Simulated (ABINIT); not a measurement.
**Quasiparticle gap of TlBr (Pm-3m) in ABINIT**

How does a plane-wave GW calculation on TlBr (Pm-3m) run from the first input to the gap?

Calculated with ABINIT 10.8.3; PBE and many-body steps on it, plane waves.

This is a report of a sequence of runs, with most program output left out.

### 1. The starting structure

The structure is cubic, space group Pm-3m (No. 221). The conventional cell has a = 3.980 Å, b = 3.980 Å, c = 3.980 Å, α = 90.00°, β = 90.00°, γ = 90.00°. Tl has 8 Br at 3.45 Å nearest. Nearest to Br lie 8 Tl at 3.45 Å. Farther neighbours and most contacts between anions are not listed.

The cell and positions come from the Crystallography Open Database and are kept as given unless a step says otherwise. Spin-orbit coupling is left out unless a step names it.

### 2. Ground state

This step: ABINIT 10.8.3; DFT, PBE, plane waves, norm-conserving pseudopotentials.

The ground-state density comes first.

Input file run.abi:

```
acell 3*1.0 Angstrom
rprim 
  3.980000000000 0.000000000000 0.000000000000
  0.000000000000 3.980000000000 0.000000000000
  0.000000000000 0.000000000000 3.980000000000
ntypat 2
znucl 81 35
natom 2
typat 1 2
xred 
  0.000000000000 0.000000000000 0.000000000000
  0.500000000000 0.500000000000 0.500000000000
pp_dirpath "pseudos"
pseudos "Tl.upf, Br.upf"
ecut 34
ngkpt 6 6 6
nshiftk 1
shiftk 0 0 0
kptopt 1
chksymbreak 0
nband 24
occopt 1
tolvrs 1e-10
nstep 60
prtwf 0
optforces 0
optstress 0
indata_prefix "in"
outdata_prefix "out"
tmpdata_prefix "tmp"
```

Command:

```console
> OMP_NUM_THREADS=1 mpirun -n 8 abinit run.abi > log
```

The job ended after 17 s (8 MPI ranks of Intel Xeon Platinum 8175M at 2.50GHz (Skylake/Cascade Lake), shared host; peak memory 0.63 GiB; 2.2 min of CPU time).

Numbers from this step:

```
total energy               : -8884.3398 eV
gap                        : 1.863 eV
k of the valence top       : 0.5, 0, 0
k of the conduction bottom : 0.5, 0, 0
least direct gap           : 1.863 eV
```

The gap is direct, at (0.500, 0.000, 0.000).

### 3. Bands along the symmetry lines

The cheap functional maps the bands first; the places of the edges decide which points the dearer methods must see.

Input file run.abi:

```
acell 3*1.0 Angstrom
rprim 
  3.980000000000 0.000000000000 0.000000000000
  0.000000000000 3.980000000000 0.000000000000
  0.000000000000 0.000000000000 3.980000000000
ntypat 2
znucl 81 35
natom 2
typat 1 2
xred 
  0.000000000000 0.000000000000 0.000000000000
  0.500000000000 0.500000000000 0.500000000000
pp_dirpath "pseudos"
pseudos "Tl.upf, Br.upf"
ecut 34
iscf -2
irdden 1
kptopt 0
nkpt 50
kpt 
  0.00000000 0.00000000 0.00000000
  0.00000000 0.06250000 0.00000000
  0.00000000 0.12500000 0.00000000
  0.00000000 0.18750000 0.00000000
  0.00000000 0.25000000 0.00000000
  0.00000000 0.31250000 0.00000000
  0.00000000 0.37500000 0.00000000
  0.00000000 0.43750000 0.00000000
  0.00000000 0.50000000 0.00000000
  0.06250000 0.50000000 0.00000000
  0.12500000 0.50000000 0.00000000
  0.18750000 0.50000000 0.00000000
  0.25000000 0.50000000 0.00000000
  0.31250000 0.50000000 0.00000000
  0.37500000 0.50000000 0.00000000
  0.43750000 0.50000000 0.00000000
  0.50000000 0.50000000 0.00000000
  0.43750000 0.43750000 0.00000000
  0.37500000 0.37500000 0.00000000
  0.31250000 0.31250000 0.00000000
  0.25000000 0.25000000 0.00000000
  0.18750000 0.18750000 0.00000000
  0.12500000 0.12500000 0.00000000
  0.06250000 0.06250000 0.00000000
  0.00000000 0.00000000 0.00000000
  0.06250000 0.06250000 0.06250000
  0.12500000 0.12500000 0.12500000
  0.18750000 0.18750000 0.18750000
  0.25000000 0.25000000 0.25000000
  0.31250000 0.31250000 0.31250000
  0.37500000 0.37500000 0.37500000
  0.43750000 0.43750000 0.43750000
  0.50000000 0.50000000 0.50000000
  0.43750000 0.50000000 0.43750000
  0.37500000 0.50000000 0.37500000
  0.31250000 0.50000000 0.31250000
  0.25000000 0.50000000 0.25000000
  0.18750000 0.50000000 0.18750000
  0.12500000 0.50000000 0.12500000
  0.06250000 0.50000000 0.06250000
  0.00000000 0.50000000 0.00000000
  0.50000000 0.50000000 0.50000000
  0.50000000 0.50000000 0.43750000
  0.50000000 0.50000000 0.37500000
  0.50000000 0.50000000 0.31250000
  0.50000000 0.50000000 0.25000000
  0.50000000 0.50000000 0.18750000
  0.50000000 0.50000000 0.12500000
  0.50000000 0.50000000 0.06250000
  0.50000000 0.50000000 0.00000000
istwfk *1
nband 26
nbdbuf 2
tolwfr 1e-08
nstep 40
prtwf 0
prtvol 0
indata_prefix "in"
outdata_prefix "out"
tmpdata_prefix "tmp"
```

Run time: 18 s. Hardware: 8 MPI ranks; peak memory 0.61 GiB.

Numbers from this step:

```
gap                        : 1.863 eV
k of the valence top       : 0, 0.5, 0
k of the conduction bottom : 0, 0.5, 0
least direct gap           : 1.863 eV
```

The gap is 1.863 eV, as in the run before at this level.

The electronic bands at the labelled points (eV, zero at the top of the highest filled band):

```tsv
point	band 16	band 17	band 18	band 19	band 20	band 21	band 22	band 23
Γ	-4.65	-1.30	-1.30	-1.30	7.02	7.02	7.23	7.23
halfway	-5.10	-1.07	-1.07	-0.92	4.08	6.49	6.49	7.40
X	-5.53	-0.80	-0.80	0.00	1.86	5.77	5.77	8.02
halfway	-4.99	-2.10	-1.12	-0.76	3.40	5.11	6.39	8.68
M	-3.75	-2.93	-2.93	-0.72	4.87	4.87	7.39	7.70
halfway	-4.98	-2.18	-0.92	-0.37	3.63	5.45	6.50	8.65
Γ	-4.65	-1.30	-1.30	-1.30	7.02	7.02	7.23	7.23
halfway	-4.73	-1.84	-1.84	-0.57	4.45	4.45	4.91	9.99
R	-2.75	-1.92	-1.92	-1.92	2.15	2.15	2.15	12.81
halfway	-4.47	-2.07	-1.43	-1.39	3.49	3.64	5.83	9.76
X	-5.53	-0.80	-0.80	0.00	1.86	5.77	5.77	8.02
jump to R	-2.75	-1.92	-1.92	-1.92	2.15	2.15	2.15	12.81
halfway	-3.34	-2.49	-2.49	-1.38	3.42	3.42	4.13	9.71
M	-3.75	-2.93	-2.93	-0.72	4.87	4.87	7.39	7.70
```

### 4. Empty states on the mesh, 4×4×4 mesh, 234 bands

The sums over transitions need many empty states on a uniform mesh; this step solves for them.

Input file run.abi:

```
acell 3*1.0 Angstrom
rprim 
  3.980000000000 0.000000000000 0.000000000000
  0.000000000000 3.980000000000 0.000000000000
  0.000000000000 0.000000000000 3.980000000000
ntypat 2
znucl 81 35
natom 2
typat 1 2
xred 
  0.000000000000 0.000000000000 0.000000000000
  0.500000000000 0.500000000000 0.500000000000
pp_dirpath "pseudos"
pseudos "Tl.upf, Br.upf"
ecut 34
ngkpt 4 4 4
nshiftk 1
shiftk 0 0 0
kptopt 1
chksymbreak 0
irdden 1
istwfk *1
nband 234
prtvol 0
optdriver 6
gwr_task "HDIAGO"
paral_kgb 0
occopt 1
indata_prefix "in"
outdata_prefix "out"
tmpdata_prefix "tmp"
```

It took 1.7 min on 8 MPI ranks; peak memory 7.5 GiB; 13 min of CPU time.

Numbers from this step:

| Property | Result |
| --- | --- |
| gap | 1.862 eV |
| k of the valence top | 0.5, 0, 0 |
| k of the conduction bottom | 0.5, 0, 0 |
| least direct gap | 1.862 eV |
| k points computed | 10 |
| lowest point of the top converged band, above the valence top | 118.9019 eV |

On this mesh the gap is 1.862 eV.

### 5. Screening, 4×4×4 mesh, 226 bands, screening to 190.5 eV

The RPA dielectric matrix is built and inverted for each q.

This step: RPA screening on PBE, plane waves, norm-conserving pseudopotentials.

Edit run.abi of step 4 so:

```diff
@@ -20,10 +20,11 @@
 chksymbreak 0
-irdden 1
 istwfk *1
-nband 234
-prtvol 0
-optdriver 6
-gwr_task "HDIAGO"
-paral_kgb 0
 occopt 1
+irdwfk 1
+optdriver 3
+nband 226
+ecuteps 7
+inclvkb 2
+awtr 1
+symchi 1
 indata_prefix "in"
```

Elapsed: 2.3 min, on 8 MPI ranks; peak memory 2.6 GiB; 18 min of CPU time.

Numbers from this step:

| Property | Result |
| --- | --- |
| ε∞ with local fields, on this mesh, along the program's q direction | 6.524 |
| the same without local fields | 7.550 |
| plasma frequency | 28.83 eV |
| plane waves in the screening matrix | 389 |

Local fields lower ε∞ by 14 %. On a Γ-centred mesh this coarse the value itself is usually too large, while a short band sum pulls it down.

### 6. Self-energy, 4×4×4 mesh, 226 bands, screening to 190.5 eV

The self-energy is evaluated for the states that the input lists, and the levels follow from it, in one-shot runs by the linearised quasiparticle equation.

This step: G0W0 on PBE, plane waves, norm-conserving pseudopotentials.

Edit run.abi of step 5 so:

```diff
@@ -23,8 +23,17 @@
 irdwfk 1
-optdriver 3
+optdriver 4
 nband 226
+gwcalctyp 0
+ecutsigx 34
+symsigma 1
+nkptgw 2
+kptgw 
+  0.5000000000 0.0000000000 0.0000000000
+  0.0000000000 0.0000000000 0.0000000000
+bdgw 
+  17 22
+  17 21
 ecuteps 7
-inclvkb 2
-awtr 1
-symchi 1
+irdscr 1
+ppmodel 1
 indata_prefix "in"
```

It took 44 s on 8 MPI ranks; peak memory 2.7 GiB.

This step gave:

| Quantity | Value |
| --- | --- |
| G0W0 gap on the points computed | 3.493 eV |
| starting gap on the mesh | 1.862 eV |
| k of the valence top | 0.5, 0, 0 |
| k of the conduction bottom | 0.5, 0, 0 |
| Z at the valence top | 0.807 |
| Z at the conduction bottom | 0.832 |
| least direct G0W0 gap on the computed points | 3.493 eV |

The gap on the mesh goes from 1.86 eV to 3.49 eV, a correction of +1.63 eV.

Limits: finite bands, cutoff and mesh; no spin-orbit coupling; coarse k mesh. v1 is the top filled band, c1 the lowest empty one. The levels before and after the correction (eV, zero at the valence-band top of each column):

```tsv
	conduction bottom	valence top
Kohn-Sham	1.86	0.00
G0W0	3.49	0.00
```

```tsv
	level	energy (eV)
Kohn-Sham	(0.5 0 0) v3-v2	-0.802
Kohn-Sham	(0.5 0 0) v1	0.000
Kohn-Sham	(0.5 0 0) c1	1.862
Kohn-Sham	(0.5 0 0) c2-c3	5.772
G0W0	(0.5 0 0) v3-v2	-1.132
G0W0	(0.5 0 0) v1	0.000
G0W0	(0.5 0 0) c1	3.493
G0W0	(0.5 0 0) c2-c3	7.814
```

### 7. Where the time went

Times are wall times on 8 MPI ranks of Intel Xeon Platinum 8175M at 2.50GHz (Skylake/Cascade Lake), shared host, good to a factor of about two.

```tsv
step	time	share	memory (GiB)
ground state	17 s	5 %	0.63
bands along the symmetry lines	18 s	6 %	0.61
empty states on the mesh	1.7 min	32 %	7.5
screening	2.3 min	43 %	2.6
self-energy	44 s	14 %	2.7
```

### 8. What came out

| Item | Value |
| --- | --- |
| PBE gap | 1.86 eV, direct |
| G0W0 gap on the mesh | 3.49 eV |
| GW settings | 4×4×4 mesh, 226 bands, screening to 190.5 eV, Godby-Needs plasmon pole |
| known limits | not at the basis limit; no spin-orbit coupling; coarse k mesh |

G0W0 moves the gap on the mesh from 1.86 eV to 3.49 eV (+1.63 eV), with Z of 0.81 and 0.83 at the edges. Local fields lower the RPA ε∞ on this mesh from 7.55 to 6.52; a Γ-centred mesh this coarse tends to raise both, most where the direct gap is narrow, while a short band sum lowers them. Only 2 of the mesh's irreducible points were corrected, so a valley elsewhere could overtake. Bands and cutoff are finite, so the gap is not at the basis limit. The miss can reach some tenths of an eV and take either sign; the mesh is an error of its own. In the G0W0 run levels were corrected at 2 k points alone, so a gap called «on the mesh» is the least over those, and an edge elsewhere would be missed. The 4×4×4 mesh is coarse for this cell, which bears on the long-range parts of exchange and screening. Where an edge is built on 6p states of lead, bismuth or thallium, scalar-relativistic gaps usually stand too wide, by a few tenths to over one eV. The many-body steps are scalar-relativistic: spin-orbit coupling is not in them.

[Paths, hosts, dates, memory and timing lines, banners, echoed tables and standing remarks are left out of the program output.]

[Logs are printed without paths, hosts, clocks, repeated set-up lines and the standing remarks that a program may print on its own settings, such as how far it seeks lower states.]

[Runs of the session that timed out or met a known fault of the program may be left out.]

[Hosts, paths, dates, database ids (printed as entryN), source tags and the programs' standing remarks are cut or masked in the printed files.]

[G0W0 gaps are taken among the corrected bands and points alone; a level outside them can change the order at an edge.]

[Where the unnamed code stands beside ABINIT at settings called matched, ABINIT's density can come from a denser mesh and the files from another edition; pairs whose starting gaps differed by over 0.03 eV were left out, so agreement reads better than it is.]
